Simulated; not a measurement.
# BeH2 (Ibam): the host for defect calculations, part 4 of 4

Aim: the runs on the perfect crystal BeH2 (Ibam) that a defect calculation needs first.

Plane-wave PAW DFT, PBEsol; relaxation of the host's cell and atoms; PAW set soft_1 (the session's first sound run).

So far. Step 3 (Dielectric tensors of the host): The principal values of the electronic dielectric tensor are 3.59, 3.63 and 3.74. The principal values of the static dielectric tensor are 4.37, 5.16 and 5.26.

## 7. Defect free supercell relaxed from displaced atoms

This step: plane-wave PAW DFT, PBEsol; relaxation of the defect-free supercell from random displacements, a test of the host's stability; PAW set soft_1.

The input, pristine.rattled/input.yaml:

```yaml
crystal:
  lattice:
    - [0.0, 8.7565832749, 7.537340616]
    - [3.9929348487, 0.0, 7.537340616]
    - [3.9929348487, 8.7565832749, 0.0]
  atoms:
    - { symbol: Be, position: [0.125, 0.625, 0.375] }
    - { symbol: Be, position: [0.375, 0.875, 0.625] }
    - { symbol: Be, position: [0.625, 0.125, 0.875] }
    - { symbol: Be, position: [0.875, 0.375, 0.125] }
    - { symbol: Be, position: [0.125, 0.625, 0.875] }
    - { symbol: Be, position: [0.375, 0.875, 0.125] }
    - { symbol: Be, position: [0.625, 0.125, 0.375] }
    - { symbol: Be, position: [0.875, 0.375, 0.625] }
    - { symbol: Be, position: [0.0246874867, 0.4753125133, 0.6434064824] }
    - { symbol: Be, position: [0.2746874867, 0.7253125133, 0.8934064824] }
    - { symbol: Be, position: [0.5246874867, 0.9753125133, 0.1434064824] }
    - { symbol: Be, position: [0.7746874867, 0.2253125133, 0.3934064824] }
    - { symbol: Be, position: [0.1434064824, 0.3565935176, 0.0246874867] }
    - { symbol: Be, position: [0.3934064824, 0.6065935176, 0.2746874867] }
    - { symbol: Be, position: [0.6434064824, 0.8565935176, 0.5246874867] }
    - { symbol: Be, position: [0.8934064824, 0.1065935176, 0.7746874867] }
    - { symbol: Be, position: [0.1065935176, 0.8934064824, 0.2253125133] }
    - { symbol: Be, position: [0.3565935176, 0.1434064824, 0.4753125133] }
    - { symbol: Be, position: [0.6065935176, 0.3934064824, 0.7253125133] }
    - { symbol: Be, position: [0.8565935176, 0.6434064824, 0.9753125133] }
    - { symbol: Be, position: [0.2253125133, 0.7746874867, 0.6065935176] }
    - { symbol: Be, position: [0.4753125133, 0.0246874867, 0.8565935176] }
    - { symbol: Be, position: [0.7253125133, 0.2746874867, 0.1065935176] }
    - { symbol: Be, position: [0.9753125133, 0.5246874867, 0.3565935176] }
    - { symbol: H, position: [0.1618884366, 0.9921120373, 0.2485581846] }
    - { symbol: H, position: [0.4118884366, 0.2421120373, 0.4985581846] }
    - { symbol: H, position: [0.6618884366, 0.4921120373, 0.7485581846] }
    - { symbol: H, position: [0.9118884366, 0.7421120373, 0.9985581846] }
    - { symbol: H, position: [0.0078879627, 0.8381115634, 0.4025586585] }
    - { symbol: H, position: [0.2578879627, 0.0881115634, 0.6525586585] }
    - { symbol: H, position: [0.5078879627, 0.3381115634, 0.9025586585] }
    - { symbol: H, position: [0.7578879627, 0.5881115634, 0.1525586585] }
    - { symbol: H, position: [0.2485581846, 0.5974413415, 0.6618884366] }
    - { symbol: H, position: [0.4985581846, 0.8474413415, 0.9118884366] }
    - { symbol: H, position: [0.7485581846, 0.0974413415, 0.1618884366] }
    - { symbol: H, position: [0.9985581846, 0.3474413415, 0.4118884366] }
    - { symbol: H, position: [0.0974413415, 0.7485581846, 0.9921120373] }
    - { symbol: H, position: [0.3474413415, 0.9985581846, 0.2421120373] }
    - { symbol: H, position: [0.5974413415, 0.2485581846, 0.4921120373] }
    - { symbol: H, position: [0.8474413415, 0.4985581846, 0.7421120373] }
    - { symbol: H, position: [0.2195513541, 0.7804486459, 0.4606992286] }
    - { symbol: H, position: [0.4695513541, 0.0304486459, 0.7106992286] }
    - { symbol: H, position: [0.7195513541, 0.2804486459, 0.9606992286] }
    - { symbol: H, position: [0.9695513541, 0.5304486459, 0.2106992286] }
    - { symbol: H, position: [0.2106992286, 0.2893007714, 0.4695513541] }
    - { symbol: H, position: [0.4606992286, 0.5393007714, 0.7195513541] }
    - { symbol: H, position: [0.7106992286, 0.7893007714, 0.9695513541] }
    - { symbol: H, position: [0.9606992286, 0.0393007714, 0.2195513541] }
    - { symbol: H, position: [0.0304486459, 0.4695513541, 0.7893007714] }
    - { symbol: H, position: [0.2804486459, 0.7195513541, 0.0393007714] }
    - { symbol: H, position: [0.5304486459, 0.9695513541, 0.2893007714] }
    - { symbol: H, position: [0.7804486459, 0.2195513541, 0.5393007714] }
    - { symbol: H, position: [0.0393007714, 0.9606992286, 0.7804486459] }
    - { symbol: H, position: [0.2893007714, 0.2106992286, 0.0304486459] }
    - { symbol: H, position: [0.5393007714, 0.4606992286, 0.2804486459] }
    - { symbol: H, position: [0.7893007714, 0.7106992286, 0.5304486459] }
    - { symbol: H, position: [0.1525586585, 0.5014418154, 0.2578879627] }
    - { symbol: H, position: [0.4025586585, 0.7514418154, 0.5078879627] }
    - { symbol: H, position: [0.6525586585, 0.0014418154, 0.7578879627] }
    - { symbol: H, position: [0.9025586585, 0.2514418154, 0.0078879627] }
    - { symbol: H, position: [0.0014418154, 0.6525586585, 0.5881115634] }
    - { symbol: H, position: [0.2514418154, 0.9025586585, 0.8381115634] }
    - { symbol: H, position: [0.5014418154, 0.1525586585, 0.0881115634] }
    - { symbol: H, position: [0.7514418154, 0.4025586585, 0.3381115634] }
    - { symbol: H, position: [0.2421120373, 0.4118884366, 0.8474413415] }
    - { symbol: H, position: [0.4921120373, 0.6618884366, 0.0974413415] }
    - { symbol: H, position: [0.7421120373, 0.9118884366, 0.3474413415] }
    - { symbol: H, position: [0.9921120373, 0.1618884366, 0.5974413415] }
    - { symbol: H, position: [0.0881115634, 0.2578879627, 0.0014418154] }
    - { symbol: H, position: [0.3381115634, 0.5078879627, 0.2514418154] }
    - { symbol: H, position: [0.5881115634, 0.7578879627, 0.5014418154] }
    - { symbol: H, position: [0.8381115634, 0.0078879627, 0.7514418154] }
basis:
  ecutwfc: 420
  xc_grid: 2
hamiltonian:
  xc: pbesol
  pseudopotentials: { kind: paw, paw: { folder: soft_1 }, xc_functional: pbe }
kpoints:
  mp_grid: { grid: [1, 1, 1] }
scf:
  occupations: { method: fermi_dirac, width: 0.01 }
  max_iter: 80
output:
  forces: true
relax:
  f_tol: 0.01
  max_steps: 120
  random_displacement: { amplitude: 0.08, seed: 4244 }
checkpoint:
  write: "../pristine.rattled.run"
  compress: false
  write_wavefunctions: false
  write_every: 100000
```

Started as:

```
dft run input.yaml --threads 4 --pin off --max-ram 15073MiB --backend cpu --events-out ev --progress --plain --runs-dir out
```

Numbers of over 12 decimals in the logs are rounded to 6 here.

The log of the run:

```text
[...]
Crystal: 72 atoms, lattice volume = 527.078 Å³
Basis set: ecut = 420 eV, 10297 PW (Γ), exchange–correlation on 160×120×144 points (8 copies of the dense FFT grid, shifted against one another)
Bands: 120, of which v1, the nominal top of the filled ones, is band 48 counted from 1 (47 counted from 0)
Symmetry: 1 space group operations
k-points: 1
[...]
SCF iter   1: F=—  HF=-2931.089641 eV  |F-HF|=—  |Δ(HF+E_count)|=         —  Δρ=8.79e-2  dr2=3.51e1  ethr=3.10e-3  ⟨swp⟩=7.0  Hψ=720  notcnv=0  defer=12
[...]
SCF iter   7: F=-2918.757048 eV  HF=-2918.757048 eV  |F-HF|=2.51e-8  |Δ(HF+E_count)|=   2.72e-6  Δρ=4.36e-6  dr2=1.72e-7  ethr=2.60e-9  ⟨swp⟩=4.0  Hψ=221  notcnv=0
SCF 1 converged in 7 iterations: F = -2918.757048 eV  dr2 = 1.72e-7
[...]
relax step   1: F+E_penalty+E_count = -2918.75704816 eV  Δ(F+E_penalty+E_count) = +0.000e0 eV  max|allowed force component| = 1.600e0 eV/Å  Δτ_max = 0.0000 Å  (7 SCF iters, dr2 threshold 2.50e-6 eV, accepted)
[...]
relax step   2: F+E_penalty+E_count = -2920.65772812 eV  Δ(F+E_penalty+E_count) = -1.901e0 eV  max|allowed force component| = 7.973e-1 eV/Å  Δτ_max = 0.0890 Å  (5 SCF iters, dr2 threshold 1.00e-4 eV, accepted)
relax step   3: F+E_penalty+E_count = -2921.04238007 eV  Δ(F+E_penalty+E_count) = -3.847e-1 eV  max|allowed force component| = 1.593e-2 eV/Å  Δτ_max = 0.0558 Å  (4 SCF iters, dr2 threshold 3.97e-5 eV, accepted)
relax step   4: F+E_penalty+E_count = -2921.04238249 eV  Δ(F+E_penalty+E_count) = -2.412e-6 eV  max|allowed force component| = 1.594e-2 eV/Å  Δτ_max = 0.0000 Å  (3 SCF iters, accepted)
SCF iter   1: F=—  HF=-2921.045714 eV  |F-HF|=—  |Δ(HF+E_count)|=         —  Δρ=1.49e-3  dr2=6.71e-3  ethr=9.49e-5  ⟨swp⟩=3.0  Hψ=202  notcnv=0  defer=68
[...]
SCF iter   5: F=-2921.044189 eV  HF=-2921.044189 eV  |F-HF|=4.60e-9  |Δ(HF+E_count)|=   1.81e-7  Δρ=8.85e-7  dr2=5.03e-9  ethr=1.04e-10  ⟨swp⟩=3.0  Hψ=220  notcnv=0
SCF 5 converged in 5 iterations: F = -2921.044189 eV  dr2 = 5.03e-9
relax step   5: F+E_penalty+E_count = -2921.04418914 eV  Δ(F+E_penalty+E_count) = -1.807e-3 eV  max|allowed force component| = 1.819e-3 eV/Å  Δτ_max = 0.0189 Å  (5 SCF iters, accepted)
SCF converged after 5 iterations
Free energy (F): -2921.044189 eV
[...]
Internal energy: -2921.044189 eV  (E = F + TS)
E sigma→0 (E₀):  -2921.044189 eV
Fermi energy:    1.507062 eV
[...]
--- Forces (eV/Å), atoms counted from 1 ---
  atom   1  Be     0.00066869     0.00036224     0.00006396
  atom   2  Be     0.00122105     0.00048914    -0.00007351
  atom   3  Be     0.00002301    -0.00014261     0.00038353
  atom   4  Be    -0.00004829    -0.00042669    -0.00013712
  atom   5  Be    -0.00069350    -0.00002188     0.00009148
  atom   6  Be    -0.00052608     0.00027564    -0.00019900
  atom   7  Be    -0.00068621     0.00007767    -0.00060099
  atom   8  Be    -0.00049135    -0.00030680     0.00045699
  atom   9  Be     0.00032371    -0.00057296    -0.00021942
  atom  10  Be     0.00102675    -0.00013590    -0.00034017
  atom  11  Be     0.00004623    -0.00019198     0.00037111
  atom  12  Be     0.00064265    -0.00042751     0.00024105
  atom  13  Be    -0.00035684    -0.00000131    -0.00006945
  atom  14  Be    -0.00009266     0.00015845     0.00038129
  atom  15  Be    -0.00018629    -0.00000237    -0.00021779
  atom  16  Be    -0.00057054    -0.00071618     0.00010296
  atom  17  Be     0.00086398     0.00130541     0.00008971
  atom  18  Be     0.00024888     0.00028997    -0.00038660
  atom  19  Be     0.00091312    -0.00001467    -0.00017690
  atom  20  Be     0.00021485     0.00002684     0.00020053
  atom  21  Be    -0.00026415     0.00092229    -0.00008295
  atom  22  Be    -0.00051540     0.00080574     0.00016448
  atom  23  Be    -0.00092636     0.00010710    -0.00021560
  atom  24  Be    -0.00094619     0.00089193     0.00012592
  atom  25  H     -0.00079132    -0.00025666     0.00081699
  atom  26  H     -0.00050708     0.00107534    -0.00006774
  atom  27  H     -0.00027258     0.00006812     0.00051515
  atom  28  H     -0.00025266     0.00026127    -0.00015181
  atom  29  H      0.00056739     0.00048778     0.00045356
  atom  30  H      0.00051052    -0.00040834    -0.00073842
  atom  31  H      0.00003325    -0.00099478     0.00017285
  atom  32  H     -0.00031102    -0.00135438    -0.00008689
  atom  33  H     -0.00020302    -0.00073134    -0.00007688
  atom  34  H     -0.00056066     0.00016550    -0.00003258
  atom  35  H      0.00013662    -0.00066811    -0.00020892
  atom  36  H     -0.00051620     0.00130505     0.00069759
  atom  37  H     -0.00024952    -0.00078694     0.00019676
  atom  38  H     -0.00048918     0.00025096    -0.00020986
  atom  39  H     -0.00001209    -0.00001114     0.00047629
  atom  40  H      0.00016915     0.00088582    -0.00053081
[...]
atom  61  H      0.00012461    -0.00016583    -0.00026529
  atom  62  H      0.00117243     0.00098547    -0.00013914
  atom  63  H      0.00067801    -0.00015705     0.00004467
  atom  64  H     -0.00013662    -0.00070230    -0.00022274
  atom  65  H     -0.00062031     0.00067314     0.00060726
  atom  66  H     -0.00071872     0.00035657     0.00031768
  atom  67  H     -0.00011948     0.00134104     0.00022462
  atom  68  H     -0.00062717     0.00041986    -0.00008323
  atom  69  H      0.00040623    -0.00076090     0.00028334
  atom  70  H     -0.00018782     0.00007418     0.00038825
  atom  71  H      0.00076159    -0.00013883     0.00013855
  atom  72  H      0.00020802    -0.00083156     0.00016820
  max |Σ_I F_I| component: 1.15e-5 eV/Å
--- Relaxed structure (5 steps of the walk, 5 accepted, 0 SCFs on fresh bases) ---
  F+E_penalty+E_count = -2921.04418914 eV   max|allowed force component| = 1.819e-3 eV/Å
  atoms:
    - { symbol: Be, position: [0.125358, 0.624023, 0.374940] }
    - { symbol: Be, position: [0.375517, 0.874022, 0.624646] }
    - { symbol: Be, position: [0.625428, 0.123982, 0.874905] }
    - { symbol: Be, position: [0.875350, 0.374149, 0.125129] }
    - { symbol: Be, position: [0.124818, 0.624688, 0.875015] }
    - { symbol: Be, position: [0.374680, 0.874729, 0.125152] }
    - { symbol: Be, position: [0.624813, 0.124718, 0.374922] }
    - { symbol: Be, position: [0.874773, 0.374645, 0.624925] }
    - { symbol: Be, position: [0.027475, 0.471810, 0.640274] }
    - { symbol: Be, position: [0.277554, 0.721689, 0.890198] }
    - { symbol: Be, position: [0.527435, 0.971765, 0.140340] }
    - { symbol: Be, position: [0.777462, 0.221719, 0.390372] }
    - { symbol: Be, position: [0.140435, 0.359233, 0.027308] }
    - { symbol: Be, position: [0.390350, 0.609234, 0.277395] }
    - { symbol: Be, position: [0.640394, 0.859225, 0.527301] }
    - { symbol: Be, position: [0.890439, 0.109273, 0.777387] }
    - { symbol: Be, position: [0.109782, 0.889495, 0.222506] }
    - { symbol: Be, position: [0.359860, 0.139592, 0.472441] }
    - { symbol: Be, position: [0.609782, 0.389391, 0.722628] }
    - { symbol: Be, position: [0.859774, 0.639544, 0.972614] }
    - { symbol: Be, position: [0.222795, 0.777028, 0.609516] }
    - { symbol: Be, position: [0.472721, 0.026972, 0.859586] }
    - { symbol: Be, position: [0.722721, 0.277063, 0.109666] }
    - { symbol: Be, position: [0.972669, 0.526956, 0.359603] }
    - { symbol: H, position: [0.162619, 0.990077, 0.247198] }
    - { symbol: H, position: [0.412827, 0.240452, 0.496485] }
    - { symbol: H, position: [0.662726, 0.490053, 0.746977] }
    - { symbol: H, position: [0.912882, 0.740417, 0.996397] }
    - { symbol: H, position: [0.009804, 0.835995, 0.400229] }
    - { symbol: H, position: [0.260214, 0.086182, 0.650350] }
    - { symbol: H, position: [0.509907, 0.336088, 0.900553] }
    - { symbol: H, position: [0.760145, 0.586268, 0.150672] }
    - { symbol: H, position: [0.247108, 0.599265, 0.662939] }
    - { symbol: H, position: [0.496478, 0.849411, 0.913147] }
    - { symbol: H, position: [0.747074, 0.099194, 0.162827] }
    - { symbol: H, position: [0.996278, 0.349354, 0.412954] }
    - { symbol: H, position: [0.099510, 0.746259, 0.990738] }
    - { symbol: H, position: [0.349261, 0.996801, 0.240571] }
    - { symbol: H, position: [0.599440, 0.246466, 0.490542] }
    - { symbol: H, position: [0.849383, 0.496898, 0.740127] }
    - { symbol: H, position: [0.219946, 0.779526, 0.461642] }
    - { symbol: H, position: [0.470127, 0.029595, 0.711462] }
    - { symbol: H, position: [0.720222, 0.279730, 0.961466] }
    - { symbol: H, position: [0.970366, 0.529854, 0.211205] }
    - { symbol: H, position: [0.211386, 0.287324, 0.470221] }
    - { symbol: H, position: [0.461479, 0.537184, 0.720211] }
    - { symbol: H, position: [0.711252, 0.787176, 0.970419] }
    - { symbol: H, position: [0.961446, 0.037389, 0.220151] }
    - { symbol: H, position: [0.029818, 0.469004, 0.788637] }
    - { symbol: H, position: [0.280328, 0.719383, 0.038110] }
    - { symbol: H, position: [0.530150, 0.969160, 0.288341] }
    - { symbol: H, position: [0.779973, 0.218896, 0.538595] }
    - { symbol: H, position: [0.038965, 0.961535, 0.779559] }
    - { symbol: H, position: [0.288988, 0.211618, 0.029451] }
    - { symbol: H, position: [0.538638, 0.461393, 0.279846] }
    - { symbol: H, position: [0.788886, 0.711553, 0.529523] }
    - { symbol: H, position: [0.150896, 0.501601, 0.259711] }
    - { symbol: H, position: [0.400918, 0.752317, 0.508938] }
    - { symbol: H, position: [0.650914, 0.001870, 0.759436] }
    - { symbol: H, position: [0.900694, 0.252373, 0.009564] }
    - { symbol: H, position: [0.003606, 0.649504, 0.586972] }
    - { symbol: H, position: [0.253257, 0.899417, 0.836707] }
    - { symbol: H, position: [0.503485, 0.149416, 0.086927] }
    - { symbol: H, position: [0.753301, 0.399540, 0.337192] }
    - { symbol: H, position: [0.240042, 0.412520, 0.849288] }
    - { symbol: H, position: [0.490251, 0.662654, 0.099583] }
    - { symbol: H, position: [0.740048, 0.912609, 0.349362] }
    - { symbol: H, position: [0.990278, 0.162611, 0.599464] }
    - { symbol: H, position: [0.087357, 0.258356, 0.003498] }
    - { symbol: H, position: [0.337392, 0.508656, 0.252945] }
    - { symbol: H, position: [0.587468, 0.758351, 0.503180] }
    - { symbol: H, position: [0.837403, 0.008547, 0.753262] }
```

Run time: 7.2 s. Hardware: 4 threads of Arm Neoverse V1, shared host; peak memory 0.6 GiB.

Relaxation path:

| step | energy less that of the first step (eV) | largest force component (eV/Å) |
| --- | --- | --- |
| 1 | 0.0000 | 1.6001 |
| 2 | -1.9007 | 0.7973 |
| 3 | -2.2853 | 0.0159 |
| 4 | -2.2853 | 0.0159 |
| 5 | -2.2871 | 0.0018 |

The atoms that moved most (Å, from the sites as typed, ahead of the random displacement, the mean shift of all atoms taken out):

| atom | dx | dy | dz | length |
| --- | --- | --- | --- | --- |
| Be10 | -0.025 | -0.003 | -0.002 | 0.025 |
| Be23 | 0.024 | 0.004 | 0.002 | 0.025 |
| Be19 | -0.024 | 0.004 | -0.002 | 0.024 |
| Be16 | 0.024 | -0.003 | 0.002 | 0.024 |
| Be17 | -0.024 | 0.003 | -0.001 | 0.024 |
| Be14 | 0.024 | -0.004 | 0.001 | 0.024 |
| Be18 | -0.024 | 0.003 | 0.000 | 0.024 |
| Be9 | -0.024 | -0.003 | -0.001 | 0.024 |

The relaxation ends 32 meV an atom lower than the displaced start, with a largest force component of 0.0018 eV/Å.

## 8. What came out

```json
{
 "primitive cell vectors, lengths": "6.112, 6.112, 6.112 Å",
 "electronic dielectric constant": "principal values (3.59, 3.63, 3.74)",
 "static dielectric constant": "principal values (4.37, 5.16, 5.26)",
 "gap on the k-mesh of the response run (PBEsol)": "4.87 eV",
 "supercell relaxed in its symmetry less the displaced and relaxed one": "0.000 eV",
 "energy an atom at the zone centre alone less that on the dense mesh": "0.016 eV"
}
```

**Reading.** Step 6: From the first step to the last the energy fell by 0.041 eV, and the largest move was 0.024 Å (Be20 and 15 other atoms alike). Step 7: The energy fell by 2.287 eV from the randomly displaced start; against the sites as typed, Be10 ends farthest off, by 0.02 Å, once the mean shift is taken out. The displaced cell ends within 0.01 eV of the symmetric one relaxed in its symmetry, so no lower structure shows in this supercell. The k-mesh can miss the band edges, so this gap is an upper bound at this level. All at zero temperature.

[Logs are printed without paths, hosts, clocks, repeated set-up lines and the standing remarks that a program may print on its own settings, such as how far it seeks lower states.]

[Hosts, paths, dates, database ids (printed as entryN), source tags and the programs' standing remarks are cut or masked in the printed files.]

[Runs of the host that timed out are not shown.]

[For some hosts the program warned that the k-mesh of the response run may be too coarse for force constants and the static dielectric constant; such warnings are not always shown.]
